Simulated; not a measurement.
# Moving the knobs of a GW run on LaNbO4 (C2/c)

A base run on LaNbO4 (C2/c), then changed inputs.

Main program and level: unnamed code; G0W0 on LDA, plane waves, PAW.

**1. The structure**

Symmetry: C2/c, No. 15, monoclinic system. The conventional cell has a = 7.342 Å, b = 11.519 Å, c = 5.201 Å, α = 90.00°, β = 130.91°, γ = 90.00°. La has 8 O at 2.45 to 2.55 Å nearest. Nearest to Nb lie 4 O at 1.85 to 1.91 Å. O has 1 Nb at 1.85 Å and 2 La at 2.45 to 2.52 Å nearest. O has 2 Nb at 1.91 to 2.50 Å and 2 La at 2.49 to 2.55 Å nearest. Farther neighbours and most contacts between anions are not listed.

As a file:

```cif
data_structure
_symmetry_space_group_name_H-M 'P 1'
_symmetry_Int_Tables_number 1
_cell_length_a 6.8298
_cell_length_b 6.8298
_cell_length_c 5.2013
_cell_angle_alpha 110.606
_cell_angle_beta 110.606
_cell_angle_gamma 114.977
_cell_volume 166.22
loop_
_atom_site_label
_atom_site_type_symbol
_atom_site_fract_x
_atom_site_fract_y
_atom_site_fract_z
_atom_site_occupancy
La1 La 0.62998 0.37002 0.25000 1
La2 La 0.37002 0.62998 0.75000 1
Nb3 Nb 0.10210 0.89790 0.25000 1
Nb4 Nb 0.89790 0.10210 0.75000 1
O5 O 0.05525 0.64923 0.34152 1
O6 O 0.35077 0.94475 0.15848 1
O7 O 0.94475 0.35077 0.65848 1
O8 O 0.64923 0.05525 0.84152 1
O9 O 0.79536 0.73160 0.81300 1
O10 O 0.26840 0.20464 0.68700 1
O11 O 0.20464 0.26840 0.18700 1
O12 O 0.73160 0.79536 0.31300 1
```

Geometry: measured cell, ions relaxed with LDA. The runs that relaxed it are not among those shown. Spin-orbit coupling is left out unless a step names it. The default PAW set here is soft_2. Its files were made with PBE.

**2. The base run: 4×4×4 mesh, 355 empty bands, screening to 96 eV**

Now the one-shot GW correction: screening in the RPA, then the self-energy of the levels asked for.

input.yaml reads:

```yaml
crystal:
  lattice:
    - [3.6708003299, -5.7595, 0.0]
    - [3.6708003299, 5.7595, 0.0]
    - [-3.4059400324, 0.0, 3.931042379]
  atoms:
    - { symbol: La, position: [0.6299844719, 0.3700155281, 0.25] }
    - { symbol: La, position: [0.3700155281, 0.6299844719, 0.75] }
    - { symbol: Nb, position: [0.1021045416, 0.8978954584, 0.25] }
    - { symbol: Nb, position: [0.8978954584, 0.1021045416, 0.75] }
    - { symbol: O, position: [0.0552478889, 0.6492337013, 0.3415243402] }
    - { symbol: O, position: [0.3507662987, 0.9447521111, 0.1584756598] }
    - { symbol: O, position: [0.9447521111, 0.3507662987, 0.6584756598] }
    - { symbol: O, position: [0.6492337013, 0.0552478889, 0.8415243402] }
    - { symbol: O, position: [0.7953590848, 0.7316029856, 0.8130016407] }
    - { symbol: O, position: [0.2683970144, 0.2046409152, 0.6869983593] }
    - { symbol: O, position: [0.2046409152, 0.2683970144, 0.1869983593] }
    - { symbol: O, position: [0.7316029856, 0.7953590848, 0.3130016407] }
kpoints:
  mp_grid: { grid: [4, 4, 4] }
hamiltonian:
  xc: lda
scf:
  occupations: { method: fixed }
gw:
  n_empty_bands: 355
  ecut_chi: 96
  qp_bands: [v4, c4]
  qp_kpoints: band_edges
  screening: { model: contour_deformation }
```

Command:

```sh
dft run input.yaml --threads 24 --pin off --max-ram 82944MiB --backend cuda --events-out ev --progress --plain --runs-dir out --devices 1 --max-vram 78GiB
```

Numbers of over 12 decimals in the logs are rounded to 6 here.

The program printed:

```text
GPUs: using 1 of 1 available (devices: 1).
Engine: dft, aarch64-unknown-linux-gnu
Pseudopotentials: kind: paw
Pseudopotential: La, paw, valence charge 11, recommended cutoff 420 eV (normal), La.paw
Pseudopotential: Nb, paw, valence charge 13, recommended cutoff 420 eV (normal), Nb.paw
Pseudopotential: O, paw, valence charge 6, recommended cutoff 420 eV (normal), O.paw
Functional definition: SPW92
  exchange = slater_x
  correlation = pw_c
[...]
Crystal: 12 atoms, lattice volume = 166.220 Å³
Basis set: ecut = 420 eV, 3257 PW (Γ)
Bands: 60, of which v1, the nominal top of the filled ones, is band 48 counted from 1 (47 counted from 0)
Symmetry: 4 space group operations
Space group: C2/c (ITA 15), of the structure as read, at distance tolerance 5.5e-5 Å
k-points: 24 of 64
Non-local potential: La, projectors of the file, l = 0: 3, l = 1: 2, l = 2: 2, l = 3: 3
Non-local potential: Nb, projectors of the file, l = 0: 3, l = 1: 2, l = 2: 2, l = 3: 1
Non-local potential: O, projectors of the file, l = 0: 2, l = 1: 2, l = 2: 1
PAW form: soft (Blöchl's): semilocal exchange-correlation on the pseudo side does not see the compensation charge
PAW frozen core: La, regenerated for the run's functional, and the local potential with it (the file was generated under x = pbe(κ = 0.804, μ = 0.219515), c = pbe(β = 0.066725))
PAW frozen core: Nb, regenerated for the run's functional, and the local potential with it (the file was generated under x = pbe(κ = 0.804, μ = 0.219515), c = pbe(β = 0.066725))
PAW frozen core: O, regenerated for the run's functional, and the local potential with it (the file was generated under x = pbe(κ = 0.804, μ = 0.219515), c = pbe(β = 0.066725))
PAW one-centre angular grid: La, 590 points (default); XC on 64 Gauss nodes
PAW one-centre angular grid: Nb, 590 points (default); XC on 64 Gauss nodes
PAW one-centre angular grid: O, 110 points (default); XC on 64 Gauss nodes
Initial density: superposition of atomic densities (neutral atoms: chi_scale 0, normalization atom), corrected by the library's trained network
Initial wavefunctions: pseudopotential atomic-orbital guess
[...]
Functional: x = slater, c = lda
SCF iter   1: F=—  HF=-25497.947280 eV  |F-HF|=—  |Δ(HF+E_count)|=         —  Δρ=1.75e-2  dr2=4.76e-1  ethr=1.77e-3  ⟨swp⟩=4.6  Hψ=4884  notcnv=0  defer=232
preconditioner: auto → Resta (q_TF=auto, 2.490 Å⁻¹)  ε∞=5.9  [insulator: Δε(μ)=3.434 eV  Ē_g=11.340 eV  n_scr=36 (ndim 8)  ℏωp=25.1 eV  f_vac=0.028  ε∞_Penn≈5.9]
SCF iter   2: F=—  HF=-25497.853906 eV  |F-HF|=—  |Δ(HF+E_count)|=   9.34e-2  Δρ=6.66e-3  dr2=5.11e-2  ethr=4.96e-4  ⟨swp⟩=2.6  Hψ=2607  notcnv=0  defer=234
SCF iter   3: F=—  HF=-25497.843968 eV  |F-HF|=—  |Δ(HF+E_count)|=   9.94e-3  Δρ=2.49e-3  dr2=6.35e-3  ethr=5.33e-5  ⟨swp⟩=2.2  Hψ=1876  notcnv=0  defer=240
SCF iter   4: F=—  HF=-25497.842634 eV  |F-HF|=—  |Δ(HF+E_count)|=   1.33e-3  Δρ=7.57e-4  dr2=9.43e-4  ethr=6.61e-6  ⟨swp⟩=2.9  Hψ=1902  notcnv=0  defer=240
SCF iter   5: F=—  HF=-25497.842488 eV  |F-HF|=—  |Δ(HF+E_count)|=   1.46e-4  Δρ=3.09e-4  dr2=1.60e-4  ethr=9.82e-7  ⟨swp⟩=2.0  Hψ=1963  notcnv=0  defer=240
SCF iter   6: F=—  HF=-25497.842471 eV  |F-HF|=—  |Δ(HF+E_count)|=   1.71e-5  Δρ=8.41e-5  dr2=1.38e-5  ethr=1.67e-7  ⟨swp⟩=2.0  Hψ=1773  notcnv=0  defer=224
SCF iter   7: F=—  HF=-25497.842474 eV  |F-HF|=—  |Δ(HF+E_count)|=   2.98e-6  Δρ=1.50e-5  dr2=5.41e-7  ethr=1.44e-8  ⟨swp⟩=2.8  Hψ=2607  notcnv=0  defer=215
SCF iter   8: F=-25497.842474 eV  HF=-25497.842474 eV  |F-HF|=5.88e-9  |Δ(HF+E_count)|=   2.03e-7  Δρ=2.93e-6  dr2=2.04e-8  ethr=1.04e-10  ⟨swp⟩=14.6  Hψ=6424  notcnv=0
SCF 1 converged in 8 iterations: F = -25497.842474 eV  dr2 = 2.04e-8
[...]
NSCF: frozen V_eff on 24 k-points, pencils in batches of 32, up to order 240
[...]
SCF converged after 8 iterations
[...]
16    52     13.2061   -15.1839    -5.7939   -23.2827  0.7697    15.6038    15.5110  root
    17    45      7.9831   -25.3604     4.5477   -20.5522  0.7468     7.7216     7.7226  root
    17    46      8.2107   -25.5439     4.5038   -20.7967  0.7491     7.9665     7.9673  root
    17    47      8.2357   -25.3214     4.5915   -20.4603  0.7447     7.9650     7.9660  root
    17    48      8.3963   -25.6426     4.4848   -20.9222  0.7494     8.1600     8.1607  root
    17    49     12.5794   -13.3283    -4.9594   -19.9034  0.7826    14.2296    14.1951  root
    17    50     12.7953   -14.3667    -5.2190   -21.4741  0.7748    14.7370    14.6837  root
    17    51     12.8948   -14.5577    -5.6177   -22.3343  0.7753    15.1287    15.0537  root
[...]
21    52     13.2007   -15.6413    -6.6733   -25.2573  0.7709    16.3234    16.1435  root ?
[...]
23    49     12.5688   -13.3739    -4.9696   -19.9654  0.7821    14.2255    14.1907  root
    23    50     12.5688   -13.3739    -4.9696   -19.9654  0.7821    14.2255    14.1907  root
    23    51     13.1124   -15.2632    -5.7215   -23.2763  0.7702    15.4931    15.4039  root
    23    52     13.1124   -15.2632    -5.7215   -23.2763  0.7702    15.4931    15.4039  root
```

Run time: 21 s. Hardware: 1 × NVIDIA GB200 (shared by 2 runs) with 24 threads of Arm Neoverse V2, shared host; peak memory 2.3 GiB.

The column dr2 measures how far the density is from self-consistency, as an energy; F and HF (Harris–Foulkes) agree once it is small.

This step gave:

```
bands summed                                 : 403
RPA ε∞ on this mesh (eigenvalues)            : 4.502, 4.616, 5.023
plane waves in the screening matrix          : 357
q-points in the mesh                         : 64
G0W0 gap on the mesh                         : 5.310 eV
k of the valence top                         : 0, 0, 0
k of the conduction bottom                   : -0.5, -0.5, 0
starting gap on the mesh                     : 3.660 eV
Z at the valence top                         : 0.7482
Z at the conduction bottom                   : 0.7980
least direct G0W0 gap on the computed points : 5.456 eV
```

The gap on the mesh goes from 3.66 eV to 5.31 eV, a correction of +1.65 eV. Between the two edge states, bare exchange in place of the xc potential would open the gap by 11.09 eV, and correlation takes back 9.44 eV.

**3. Variant: coarser q mesh**

Edit input.yaml of step 2 so:

```diff
@@ -19,3 +19,3 @@
 kpoints:
-  mp_grid: { grid: [4, 4, 4] }
+  mp_grid: { grid: [2, 2, 4] }
 hamiltonian:
@@ -25,4 +25,4 @@
 gw:
-  n_empty_bands: 355
-  ecut_chi: 96
+  n_empty_bands: 377
+  ecut_chi: 100
   qp_bands: [v4, c4]
@@ -30 +30,2 @@
   screening: { model: contour_deformation }
+  q_mesh: [1, 1, 2]
```

The program printed:

```text
GPUs: using 1 of 1 available (devices: 1).
[...]
Crystal: 12 atoms, lattice volume = 166.220 Å³
Basis set: ecut = 420 eV, 3257 PW (Γ)
Bands: 60, of which v1, the nominal top of the filled ones, is band 48 counted from 1 (47 counted from 0)
Symmetry: 4 space group operations
[...]
k-points: 9 of 16
[...]
SCF iter   1: F=—  HF=-25497.944980 eV  |F-HF|=—  |Δ(HF+E_count)|=         —  Δρ=1.74e-2  dr2=4.70e-1  ethr=1.77e-3  ⟨swp⟩=4.2  Hψ=1798  notcnv=0  defer=87
[...]
SCF iter   8: F=-25497.839843 eV  HF=-25497.839843 eV  |F-HF|=7.17e-10  |Δ(HF+E_count)|=   1.89e-7  Δρ=2.94e-6  dr2=2.20e-8  ethr=1.04e-10  ⟨swp⟩=14.8  Hψ=2418  notcnv=0
SCF 1 converged in 8 iterations: F = -25497.839843 eV  dr2 = 2.20e-8
[...]
NSCF: frozen V_eff on 9 k-points
[...]
SCF converged after 8 iterations
[...]
1    52     13.1356   -14.4616    -5.8023   -22.3190  0.7691    15.2631    15.1907  root
     2    45      7.8622   -25.5348     4.8173   -20.3689  0.7402     7.5118     7.5137  root
     2    46      7.8622   -25.5348     4.8173   -20.3689  0.7402     7.5118     7.5137  root
     2    47      8.0560   -25.6619     4.8325   -20.4676  0.7423     7.6923     7.6942  root
     2    48      8.0560   -25.6619     4.8325   -20.4676  0.7423     7.6923     7.6942  root
     2    49     12.4016   -12.7572    -5.4219   -19.8617  0.7792    14.1254    14.0843  root
     2    50     12.4016   -12.7572    -5.4219   -19.8617  0.7792    14.1254    14.0843  root
     2    51     13.0288   -14.8104    -5.9301   -23.0183  0.7692    15.3984    15.3066  root
[...]
6    52     13.2009   -15.4610    -6.8862   -25.2545  0.7674    16.2954    16.1081  root ?
[...]
8    49     12.5686   -13.0492    -5.3098   -19.9650  0.7759    14.2119    14.1746  root
     8    50     12.5686   -13.0492    -5.3098   -19.9650  0.7759    14.2119    14.1746  root
     8    51     13.1125   -15.0473    -5.9699   -23.2738  0.7658    15.4615    15.3691  root
     8    52     13.1125   -15.0473    -5.9699   -23.2738  0.7658    15.4615    15.3691  root
```

Run time: 3.1 s. Hardware: 1 × NVIDIA GB200 (shared by 2 runs) with 24 threads; peak memory 1.4 GiB; 10 s of CPU time.

Against the base:

```
              setting   base    variant
                 mesh  4×4×4      2×2×4
          empty bands    355        377
screening cutoff (eV)     96        100
               q mesh      -  [1, 1, 2]
```

```
                                    quantity  variant   base
                    starting gap on the mesh    3.659  3.660
                        G0W0 gap on the mesh    5.333  5.310
least direct G0W0 gap on the computed points    5.517  5.456
                        Z at the valence top    0.744  0.748
                  Z at the conduction bottom    0.790  0.798
```

[end of part 1 of 2]

[Paths, hosts, dates, memory and timing lines, banners, echoed tables and standing remarks are left out of the program output.]

[Logs are printed without paths, hosts, clocks, repeated set-up lines and the standing remarks that a program may print on its own settings, such as how far it seeks lower states.]

[Runs of the session that timed out or met a known fault of the program may be left out.]

[Cells called generated may have been cut or substituted from an entry of the Crystallography Open Database or the Materials Project.]

[Hosts, paths, dates, database ids (printed as entryN), source tags and the programs' standing remarks are cut or masked in the printed files.]
